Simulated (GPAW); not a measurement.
# Bands by layer and vacuum level of monolayer T-PbI2

Wanted: the bands by layer, the work function or ionisation potential, and valence spectra of monolayer T-PbI2. Spin–orbit coupling is left out of the bands unless a step names it.

Main program and level: GPAW 26.7.0; DFT, PBEsol, PAW datasets of GPAW, plane waves, scalar-relativistic.

This is a report of a sequence of runs, with most program output left out.

## 1. Starting point

Symmetry: P-3m1, No. 164, trigonal system. Conventional cell: a = 4.555 Å, b = 4.555 Å, c = 6.977 Å, α = 90.00°, β = 90.00°, γ = 120.00°. Pb has 6 I at 3.21 Å nearest. I has 3 Pb at 3.21 Å nearest. Farther neighbours and most contacts between anions are not listed.

Structure file:

```
Pb I
1.0
     4.55500    0.00000    0.00000
    -2.27750    3.94475    0.00000
     0.00000    0.00000    6.97700
Pb I
1 2
Cartesian
  0.0000 0.0000 0.0000
  2.2775 1.3149 5.1281
  0.0000 2.6298 1.8489
```

## 2. The crystal that the slab is cut from

The crystal itself, as given and without relaxation, is the reference for what the surface changes.

Contents of run.py:

```python
import json
import numpy as np
from ase import Atoms
from ase.parallel import paropen
from gpaw import GPAW, PW, FermiDirac, Mixer, MixerDif, setup_paths

setup_paths.insert(0, '.')
atoms = Atoms(['Pb', 'I', 'I'],
              cell=[[4.555, 0.0, 0.0], [-2.2775, 3.944746, 0.0], [0.0, 0.0, 6.977]],
              scaled_positions=[[0.0, 0.0, 0.0], [0.666667, 0.333333, 0.735], [0.333333, 0.666667, 0.265]],
              pbc=(True, True, True))
params = dict(mode=PW(420),
              xc='PBEsol',
              kpts={'size': (6, 6, 4), 'gamma': True},
              occupations=FermiDirac(0.02),
              nbands=-4,
              maxiter=200,
              txt='gs.txt')
atoms.calc = calc = GPAW(**params)
atoms.get_potential_energy()
ef = calc.get_fermi_level()
nk, ns = len(calc.get_ibz_k_points()), calc.get_number_of_spins()
out = dict(free=atoms.get_potential_energy(force_consistent=True), ef=ef, nel=calc.get_number_of_electrons(), cell=atoms.cell[:], frac=atoms.get_scaled_positions(wrap=False),
           eig=[[calc.get_eigenvalues(k, s) for k in range(nk)] for s in range(ns)], forces=atoms.get_forces(apply_constraint=False))
with paropen('out.json', 'w') as f:
    json.dump(out, f, default=lambda a: a.tolist())
```

Launch:

```sh
gpaw-setup -f PBEsol Pb > setup.log
gpaw-setup -f PBEsol I > setup.log
OMP_NUM_THREADS=1 mpirun -n 4 gpaw python run.py > run.log
```

Wall time 19 s (4 MPI ranks of Intel Xeon Platinum 8259CL at 2.50GHz (Skylake/Cascade Lake), shared host); 73 s of CPU time.

Numbers from this step:

| Item | Value |
| --- | --- |
| free energy | -9.471 eV |
| Fermi energy | 3.897 eV |
| gap on the k-mesh | 2.099 eV |

At this level the gap is 2.10 eV on the k-mesh of the self-consistent run, which can miss the band edges.

## 3. Relaxation

System of this step: PbI2. The cell holds 3 atoms: 2 I and 1 Pb. Cell: a = 4.555 Å, b = 4.555 Å, c = 18.698 Å, α = 90.0°, β = 90.0°, γ = 120.0°. It derives from PbI2. How the cell was made: sheets cut from a layered crystal; 1 sheet. Regions: L1, 1 atom (1 I); L2, 1 atom (1 Pb); L3, 1 atom (1 I). Vacuum lies along c.

Levels and vacuum steps follow bond lengths, so the atoms are relaxed first.

Contents of run.py:

```python
import json
import numpy as np
from ase import Atoms
from ase.parallel import paropen
from gpaw import GPAW, PW, FermiDirac, Mixer, MixerDif, setup_paths
from ase.constraints import FixAtoms
from ase.optimize import BFGS

setup_paths.insert(0, '.')
atoms = Atoms(['I', 'Pb', 'I'],
              cell=[[4.555, 0.0, 0.0], [-2.2775, 3.944746, 0.0], [0.0, 0.0, 18.69781]],
              scaled_positions=[[0.333333, 0.666667, 0.598884], [0.0, 0.0, 0.5], [0.666667, 0.333333, 0.401116]],
              pbc=(True, True, True))
params = dict(mode=PW(420),
              xc='PBEsol',
              kpts={'size': (6, 6, 1), 'gamma': True},
              occupations=FermiDirac(0.02),
              nbands=-8,
              maxiter=200,
              txt='gs.txt',
              mixer=Mixer(0.05, 8, 80))
atoms.calc = calc = GPAW(**params)
opt = BFGS(atoms, trajectory='relax.traj', logfile='relax.log')
done = opt.run(fmax=0.03, steps=45)
atoms.get_potential_energy()
ef = calc.get_fermi_level()
nk, ns = len(calc.get_ibz_k_points()), calc.get_number_of_spins()
out = dict(free=atoms.get_potential_energy(force_consistent=True), ef=ef, nel=calc.get_number_of_electrons(), cell=atoms.cell[:], frac=atoms.get_scaled_positions(wrap=False),
           eig=[[calc.get_eigenvalues(k, s) for k in range(nk)] for s in range(ns)], forces=atoms.get_forces(apply_constraint=False), done=bool(done))
out['v'] = calc.get_electrostatic_potential().mean(axis=(0, 1))
with paropen('out.json', 'w') as f:
    json.dump(out, f, default=lambda a: a.tolist())
```

Launch:

```sh
gpaw-setup -f PBEsol I > setup.log
gpaw-setup -f PBEsol Pb > setup.log
OMP_NUM_THREADS=1 mpirun -n 4 gpaw python run.py > run.log
```

Elapsed: 23 s, on 4 MPI ranks.

Hardly anything moved in the relaxation; the energy changed by under 0.2 meV an atom.

Numbers from this step:

| Property | Result |
| --- | --- |
| free energy | -9.434 eV |
| Fermi energy | -1.502 eV |
| gap on the k-mesh | 2.437 eV |
| ionisation potential, upper face | 6.352 eV |
| upper vacuum level less the lowest empty level (Kohn–Sham affinity) | 3.915 eV |
| ionisation potential, lower face | 6.352 eV |

## 4. Layer-resolved bands, DOS and potential

The main run: bands along the zone's path, the DOS and the planar potential.

Contents of run.py:

```python
import json
import numpy as np
from ase import Atoms
from ase.parallel import paropen
from gpaw import GPAW, PW, FermiDirac, Mixer, MixerDif, setup_paths

setup_paths.insert(0, '.')
atoms = Atoms(['I', 'Pb', 'I'],
              cell=[[4.555, 0.0, 0.0], [-2.2775, 3.944746, 0.0], [0.0, 0.0, 18.69781]],
              scaled_positions=[[0.333333, 0.666667, 0.598884], [0.0, 0.0, 0.5], [0.666667, 0.333333, 0.401116]],
              pbc=(True, True, True))
params = dict(mode=PW(420),
              xc='PBEsol',
              kpts={'size': (6, 6, 1), 'gamma': True},
              occupations=FermiDirac(0.02),
              nbands=-9,
              maxiter=200,
              txt='gs.txt',
              mixer=Mixer(0.05, 8, 80))
atoms.calc = calc = GPAW(**params)
atoms.get_potential_energy()
ef = calc.get_fermi_level()
nk, ns = len(calc.get_ibz_k_points()), calc.get_number_of_spins()
out = dict(free=atoms.get_potential_energy(force_consistent=True), ef=ef, nel=calc.get_number_of_electrons(), cell=atoms.cell[:], frac=atoms.get_scaled_positions(wrap=False),
           eig=[[calc.get_eigenvalues(k, s) for k in range(nk)] for s in range(ns)], forces=atoms.get_forces(apply_constraint=False))
out['v'] = calc.get_electrostatic_potential().mean(axis=(0, 1))
out['site_potential'] = calc.get_atomic_electrostatic_potentials()
dos = calc.dos(shift_fermi_level=False)
e = ef + np.arange(-30, 12, 0.05)
out['e'], out['dos'] = e - ef, dos.raw_dos(e, width=0.12)
kpts = [[0.333333, 0.333333, 0.0], [0.316667, 0.316667, 0.0], [0.3, 0.3, 0.0], [0.283333, 0.283333, 0.0], ..., [0.35, 0.3, 0.0]]  # list cut here
bands = calc.fixed_density(kpts=kpts, symmetry='off', txt='bands.txt', convergence={'bands': -2})
out['band_e'] = [[bands.get_eigenvalues(k, s) for k in range(len(kpts))] for s in range(ns)]
bands.write('bands.gpw', mode='all')
with paropen('out.json', 'w') as f:
    json.dump(out, f, default=lambda a: a.tolist())
```

It took 63 s on 4 MPI ranks.

Numbers from this step:

| Property | Result |
| --- | --- |
| ionisation potential, upper face | 6.326 eV |
| ionisation potential, lower face | 6.326 eV |
| gap on the path | 2.411 eV |

A(k,E), total over k along the path and E. Zero: valence-band maximum.

Values in eV⁻¹, 12 rows by 16 columns, each cell a mean:
```
0.1 0.1 0.1 0.1 0.1 0.2 0.6 0.3 0.1 0.1 0.2 0.8 0.8 0.5 0.1 0.1
2.8 2.4 2.0 1.2 0.8 0.2 0.1 0.1 0.3 1.6 1.9 1.9 1.9 2.0 2.5 2.9
0.2 0.4 1.0 1.7 2.2 2.4 1.8 1.9 2.5 1.3 1.0 1.1 1.1 1.1 0.5 0.2
0.0 0.0 0.0 0.0 0.1 0.5 0.9 0.8 0.2 0.1 0.1 0.0 0.0 0.0 0.0 0.0
0.0 0.0 0.0 0.0 0.0 0.0 0.1 0.0 0.0 0.0 0.0 0.0 0.0 0.0 0.0 0.0
0.8 0.9 1.0 0.8 1.0 0.8 0.3 0.6 0.9 0.8 0.3 0.1 0.1 0.1 0.5 0.7
2.0 2.0 1.7 2.0 2.7 3.8 5.4 4.9 3.2 2.3 2.5 2.8 3.0 2.6 2.2 2.1
0.6 1.1 1.4 2.3 2.1 1.2 0.3 0.6 1.7 2.5 2.0 2.0 1.9 1.7 1.2 0.5
2.8 1.8 1.7 0.6 0.1 0.0 0.0 0.0 0.1 0.4 0.9 1.0 0.9 1.1 1.8 2.6
0.0 0.0 0.0 0.0 0.0 0.0 0.0 0.0 0.0 0.0 0.0 0.1 0.1 0.1 0.1 0.0
0.0 0.0 0.0 0.0 0.0 0.0 0.0 0.0 0.0 0.0 0.0 0.0 0.0 0.0 0.0 0.0
0.0 0.0 0.0 0.0 0.0 0.0 0.0 0.0 0.0 0.0 0.0 0.0 0.0 0.0 0.0 0.0
```
Columns: k along the path (Å⁻¹) from 0 to 2.18; rows upwards: E (eV) from -6.10 to 5.71.

A(k,E), top over k along the path and E. Zero: valence-band maximum.

Ten even steps from '0' (0.00 eV⁻¹) to '9' (1.76 eV⁻¹), each cell a mean:
```
000000000001210000000222200000
000000000000000000000000000000
222221000000000000022222222222
333333321100000123211111113333
000000123222121110111122110000
000000000110001110000000000000
000000000000100000000000000000
000000000000000000000000000000
000000000000000000000000000000
000000000000000000000000000000
222332222220001222200000001122
111111113458985444456666432111
656445676689889864333333455556
000123214410001335554433210000
333223530000000012101111234433
554321000000000000022110112345
000000000000000000000011110000
000000000000000000000000000000
000000000000000000000000000000
000000000000000000000000000000
000000000000000000000000000000
000000000000000000000000000000
```
Columns: k along the path (Å⁻¹) from 0 to 2.18; rows upwards: E (eV) from -6.10 to 5.71.

A(k,E), middle over k along the path and E. Zero: valence-band maximum.

Ten even steps from '_' (0.00 eV⁻¹) to '@' (1.54 eV⁻¹), each cell a mean:
```
__________________________________________::..::::__________
____________________________________________________________
::::::::::....______________________..----========----::::::
@@%%%%%%%%##**++====::......::==##%%##++======--==++%%%%%%@@
________..::==++##**%%@@@@@@%%**::..--::::::::::::::________
__________________......__....::::..________________________
________________________..__________________________________
____________________________________________________________
____________________________________________________________
____________________________________________________________
......................______..........________________......
____________________..::----..______....::::::::::....______
::......____..::..::------------::::......................::
________........::::__________....::::::::::::::::__________
........::--==::__________________::..____........::--::....
++==----....__________________________........____....--==++
____________________________________________........________
____________________________________________________________
____________________________________________________________
____________________________________________________________
____________________________________________________________
____________________________________________________________
```
Columns: k along the path (Å⁻¹) from 0 to 2.18; rows upwards: E (eV) from -6.10 to 5.71.

Peaks of A(k,E) at the labelled points: for each region the eleven nearest the zero at most, each over 6 % of that point's highest, and the highest may be left out; weight and spread sum the levels within three half widths or 0.3 eV, so near peaks share levels. Peaks of the spectral function, the first 40 of 67 rows:

```csv
point,weight on,E (eV),A (1/eV),weight near the peak,rms spread of levels (eV)
K,total,-2.54,12.94,3,0.123
K,total,-2.28,6.822,3,0.123
K,total,-0.94,12.73,2,0
K,total,-0.12,6.376,1,0
K,total,3.98,12.63,2,0
K,total,4.58,6.446,1,0
K,top,-2.54,3.205,0.804,0.127
K,top,-2.28,2.094,0.804,0.127
K,top,-0.94,4.086,0.642,0
K,top,-0.12,2.179,0.342,0
K,top,3.98,2.339,0.37,0
K,top,4.58,1.425,0.221,0
K,middle,-2.54,2.93,0.512,0.079
K,middle,-2.28,0.444,0.512,0.079
K,middle,-0.94,1.114,0.175,0
K,middle,-0.12,0.975,0.153,0
K,middle,3.98,5.329,0.846,0
K,middle,4.58,0.873,0.131,0
Γ,total,-1.1,6.848,3,0.116
Γ,total,-0.84,13.29,5,0.189
Γ,total,-0.58,13.1,5,0.18
Γ,total,-0.38,7.103,3,0.102
Γ,total,2.44,6.338,1,0
Γ,total,3.46,12.37,2,0
Γ,total,5.72,6.394,1,0
Γ,top,-1.1,1.967,0.917,0.113
Γ,top,-0.84,4.208,1.621,0.186
Γ,top,-0.6,4.545,1.551,0.167
Γ,top,-0.38,1.634,0.918,0.092
Γ,top,2.44,1.19,0.188,0
Γ,top,3.46,1.398,0.225,0
Γ,top,5.72,2.084,0.326,0
Γ,middle,-1.1,0.729,0.295,0.118
Γ,middle,-0.84,1.236,0.385,0.179
Γ,middle,-0.58,0.676,0.507,0.214
Γ,middle,-0.38,1.486,0.32,0.097
Γ,middle,2.44,0.972,0.152,0
Γ,middle,3.46,6.218,1.007,0
Γ,middle,5.72,0.448,0.07,0
M,total,-2.96,6.4,1,0
```

From the valence-band maximum. Table of planar mean, electrostatic potential by z:

z (Å), planar mean, electrostatic potential (eV) and a bar from the least value:
```
        0        6.3 ##############################
        1        6.3 ##############################
        2        6.3 ##############################
        3        6.3 ##############################
        4        6.3 ##############################
        5        6.3 ##############################
        6        5.8 #############################
        7       -2.3 #############
        8       -3.6 ##########
        9       -6.5 ####
       10       -1.8 ##############
       11       -8.7 
       12        2.3 ######################
       13        6.1 ##############################
       14        6.3 ##############################
       15        6.3 ##############################
       16        6.3 ##############################
       17        6.3 ##############################
       18        6.3 ##############################
```

The DOS has structure finer than the step of the table below, so its rows give means over 1 eV, whole bins alone (the curve runs from -17.2 to 7.2 eV). Peaks (eV: height): -15.8: 45.1, -11.2: 9.40, -0.9: 9.02, 3.7: 6.96, 6.2: 5.99.

Table of DOS by E, zero at the valence-band maximum; means over each step:

```csv
E (eV),DOS (states/eV/cell)
-16,9.99
-15,0.00585
-14,0
-13,0
-12,0.830
-11,3.17
-10,0
-9,0
-8,2.0e-4
-7,1.96
-6,0.0389
-5,0
-4,0
-3,1.27
-2,3.51
-1,5.24
0,1.97
1,0
2,0.0417
3,1.17
4,4.66
5,0.153
6,2.28
```

Electrostatic potential energy averaged over the atom's compensation charge by atom:

```csv
atom,electrostatic potential energy averaged over the atom's compensation charge (eV)
I1,-142
Pb2,-125
I3,-142
```

States with weight above 0.08 nearest the zero at K of the zone, within the window kept, -3.0 to 5.8 eV (levels that the program groups as degenerate share a row):

```csv
E (eV),"weight, total","weight, top","weight, middle"
-2.54,2.00,0.49,0.46
-2.27,1.00,0.31,0.05
-0.94,2.00,0.64,0.17
-0.11,1.00,0.34,0.15
3.98,2.00,0.37,0.85
4.58,1.00,0.22,0.13
```

States with weight above 0.08 nearest the zero at Γ of the zone, within the window kept, -3.0 to 5.8 eV (levels that the program groups as degenerate share a row):

```csv
E (eV),"weight, total","weight, top","weight, middle"
-1.09,1.00,0.28,0.11
-0.84,2.00,0.63,0.19
-0.59,2.00,0.70,0.09
-0.37,1.00,0.21,0.23
2.44,1.00,0.19,0.15
3.45,2.00,0.23,1.01
5.73,1.00,0.33,0.07
```

States with weight above 0.08 nearest the zero at M of the zone, within the window kept, -3.0 to 5.8 eV (levels that the program groups as degenerate share a row):

```csv
E (eV),"weight, total","weight, top","weight, middle"
-2.96,1.00,0.26,0.18
-1.83,1.00,0.28,0.18
-1.76,1.00,0.27,0.17
-0.89,1.00,0.32,0.09
-0.70,1.00,0.37,0.02
-0.58,1.00,0.28,0.19
3.25,1.00,0.19,0.22
4.13,1.00,0.17,0.50
4.31,1.00,0.23,0.27
5.62,1.00,0.26,0.22
```

The largest force component on a free atom is 0.007 eV/Å, so the atoms are at rest for these settings too.

## 5. What came out

```yaml
ionisation_potential: 6.33 eV
electron_affinity_kohn_sham: 3.92 eV
```

**Reading.** The valence top of monolayer T-PbI2 lies 6.33 eV below the vacuum and the lowest empty level 3.92 eV. The gap on the path is indirect, from a point between K and Γ to Γ. The scalar-relativistic gap is 0.31 eV wider than in the crystal as given, the usual direction, since the bands that disperse along the stacking narrow in few sheets; relaxation of the sheet may add to it. The in-plane lattice is the parent's, not this functional's own, and band edges are sensitive to such strain. Where the k-mesh misses a band edge that the path finds, ionisation potential and affinity are moved to the path's edges (step: bands). Spin–orbit coupling is left out, which matters for the heavy atoms here. The affinity uses the Kohn–Sham gap, which is too small, so the true affinity is lower and the true ionisation potential usually higher.

[Logs are printed without paths, hosts, clocks, repeated set-up lines and the standing remarks that a program may print on its own settings, such as how far it seeks lower states.]

[Hosts, paths, dates, database ids (printed as entryN), source tags and the programs' standing remarks are cut or masked in the printed files.]

[Maps of the electrostatic potential energy from the unnamed code leave out the sawtooth potential of an applied field or a dipole correction, so their vacuum need not be flat; work functions include it.]
